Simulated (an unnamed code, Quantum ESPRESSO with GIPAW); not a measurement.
# From a shielding tensor to span, skew and asymmetry: 19F in KRb2ScF6

A GIPAW calculation (PBEsol, plane-wave PAW, Quantum ESPRESSO with GIPAW in a patched development version; no macroscopic shape term) gives this shielding tensor, in ppm and Cartesian axes, for one F site of KRb2ScF6 (atom 17; bound to ScKRb4; site symmetry 1):

```
     89.76        5.69       46.78
      4.30       69.71      -11.42
     47.65      -14.11      302.75
```

The cell is the P2_1/c form of a database entry, atoms relaxed, static and at 0 K.

Reference lines, from the same functional and files: 19F bound to cations with low empty d or f shells (Ca, Sc, Ti, La and kin; for O also their heavier kin), which semilocal functionals deshield too much: δ = (44.2 − σ) / 1.409, zero at CFCl3, fitted to 5 measured values, from CaF2, LaF3 and ScF3, with a scatter of 5.3 ppm r.m.s., on σ without the shape term. Kinds of site that fitted badly were split off after the misses were seen, so the scatter is that of the points kept.

**Task.** Find the isotropic shielding, the principal values, span and skew, and the reduced anisotropy and asymmetry, and turn them into shifts.

1. The isotropic value is a third of the trace: (89.76 + 69.71 + 302.75) / 3 = 154.1 ppm.

2. Line positions depend to first order on the symmetric part alone, (σ + σᵀ)/2. The antisymmetric part, at most 1.3 ppm here, drops out. Less the isotropic value, the symmetric part is

```
    -64.31        5.00       47.22
      5.00      -84.36      -12.76
     47.22      -12.76      148.68
```

3. For this traceless matrix D, let p = tr(D²)/6 = 6365 and q = det(D)/2 = 497745. With φ = arccos(q / p^(3/2)) / 3 = 3.82°, the eigenvalues are 2√p cos(φ + 120°·m): 159.2, -70.4 and -88.8. So σ11 = 65.3, σ22 = 83.7 and σ33 = 313.3 ppm.

4. Span Ω = σ33 − σ11 = 248.0 ppm. Skew κ = 3(σ_iso − σ22)/Ω = 0.85.

5. In the Haeberlen order, zz is the value farthest from σ_iso (313.3), yy the nearest (83.7). The reduced anisotropy is σ_zz − σ_iso = 159.2 ppm and η = (σ_yy − σ_xx)/(σ_zz − σ_iso) = 0.12.

6. On the shift scale δ = (44.2 − σ) / 1.409: δ_iso = -77.9 ppm, δ11 = -14.9, δ22 = -28.0, δ33 = -190.9 ppm. From the shielding alone, a static powder pattern of a rigid site has its edges at δ11 and δ33 and its peak at δ22; dipolar couplings among these abundant spins would blur it. The line's scatter, 5.3 ppm, is the least error to expect on δ_iso. The slope was fitted to isotropic values, so its use on principal values is an assumption.

Measured cost of this study's runs, whether or not they are used above (PBEsol, KRb2ScF6, 20 atoms, k-mesh 3×3×2, cutoff 60 Ry), all on 8 MPI ranks of Arm Neoverse V1, shared host:

| program | run | wall time |
| --- | --- | --- |
| Quantum ESPRESSO | SCF | 2.1 min |
| Quantum ESPRESSO's gipaw.x | NMR shieldings | 21 min |

Each time is that of one step. Some steps read the files of earlier runs, which need not all be listed here.

[Banner, clock, file and message-heading lines were taken out of the pw.x and gipaw.x logs.]

[Logs are printed without paths, hosts, clocks, repeated set-up lines and the standing remarks that a program may print on its own settings, such as how far it seeks lower states.]

[Hosts, paths, dates, database ids (printed as entryN), source tags and the programs' standing remarks are cut or masked in the printed files.]

[This study's Quantum ESPRESSO runs used a patched development version (8.0dev).]
